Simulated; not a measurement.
A series of runs on BaNaYWO6 (F-43m).

It takes space group F-43m (No. 216, cubic). Conventional cell: a = 8.414 Å, b = 8.414 Å, c = 8.414 Å, α = 90.00°, β = 90.00°, γ = 90.00°. Na has 12 O at 2.98 Å nearest. Nearest to Ba lie 12 O at 2.98 Å. Y has 6 O at 2.25 Å nearest. Nearest to W lie 6 O at 1.96 Å. Nearest to O lie 1 W at 1.96 Å and 1 Y at 2.25 Å and 2 Ba at 2.98 Å and 2 Na at 2.98 Å. Farther neighbours and most contacts between anions are not listed.

```yaml
crystal:
  lattice:
    - [0.00000, 4.20678, 4.20678]
    - [4.20678, 0.00000, 4.20678]
    - [4.20678, 4.20678, 0.00000]
  atoms:
    - { symbol: Na, position: [0.25000, 0.25000, 0.25000] }
    - { symbol: Ba, position: [0.75000, 0.75000, 0.75000] }
    - { symbol: Y, position: [0.50000, 0.50000, 0.50000] }
    - { symbol: W, position: [0.00000, 0.00000, 0.00000] }
    - { symbol: O, position: [0.76755, 0.23245, 0.23245] }
    - { symbol: O, position: [0.23245, 0.76755, 0.76755] }
    - { symbol: O, position: [0.76755, 0.76755, 0.23245] }
    - { symbol: O, position: [0.23245, 0.23245, 0.76755] }
    - { symbol: O, position: [0.23245, 0.76755, 0.23245] }
    - { symbol: O, position: [0.76755, 0.23245, 0.76755] }
```

The cell and positions are those that the Materials Project relaxed with its own functionals (PBE, PBE+U or r2SCAN), kept fixed. Spin-orbit coupling is left out unless a run names it.

Gaps on one mesh (4×4×4 mesh, 621 empty bands, screening to 150 eV, PAW set soft_1 files) as the start is changed. Program: an electronic-structure code.

| run | exact-exchange fraction | start gap (eV) | G0W0 gap (eV) |
| --- | --- | --- | --- |
| PBE | 0 | 2.427 | 3.708 |
| PBE with 15 % screened exact exchange | 0.15 | 3.202 | 4.036 |
| PBE with 50 % screened exact exchange | 0.5 | 5.238 | 4.698 |
| PBE with 60 % screened exact exchange | 0.6 | 5.874 | 4.864 |
| PBE with 90 % screened exact exchange | 0.9 | 7.916 | 5.310 |

**Question.** Fit the last column against the exact-exchange fraction by a straight line and predict the withheld run, PBE with 35 % screened exact exchange (exact-exchange fraction = 0.35). How good is the prediction?

Least squares: the means are x = 0.43 and y = 4.523 eV; Σ(x − x̄)(y − ȳ) = 0.9271 and Σ(x − x̄)² = 0.518, so the slope is 1.79.

G0W0: 3.754 +1.7897 x eV, with an r.m.s. residual of 0.042 eV. It predicts 4.380 eV; the run gave 4.430 eV, a miss of +0.050 eV, 3 % of the range of the series. The prediction is good.

The start's gap rises by 6.07 eV per unit and the G0W0 gap by 1.79 eV, 29 % of it: G0W0 removes part of the dependence on its start, not all.

Limits: not at the basis limit; no spin-orbit coupling.

Wall times in the study that this comes from, which may hold more runs than are used here (G0W0, BaNaYWO6, 10 atoms, k-mesh 4×4×4, cutoff 420 eV, 621 empty bands, screening cutoff 150 eV, contour deformation), all on 1 × NVIDIA H100 80GB HBM3 (shared by up to 6 runs) with 2 threads of AMD EPYC 7R13 (Zen 3), shared host:

| level | runs | wall time |
| --- | --- | --- |
| PBE | 1 | 61 s |
| PBE-type hybrid | 5 | 1.8 to 2.3 min each |

[Paths, hosts, dates, memory and timing lines, banners, echoed tables and standing remarks are left out of the program output.]

[Logs are printed without paths, hosts, clocks, repeated set-up lines and the standing remarks that a program may print on its own settings, such as how far it seeks lower states.]

[Runs of the session that timed out or met a known fault of the program may be left out.]

[Cells called generated may have been cut or substituted from an entry of the Crystallography Open Database or the Materials Project.]

[Hosts, paths, dates, database ids (printed as entryN), source tags and the programs' standing remarks are cut or masked in the printed files.]
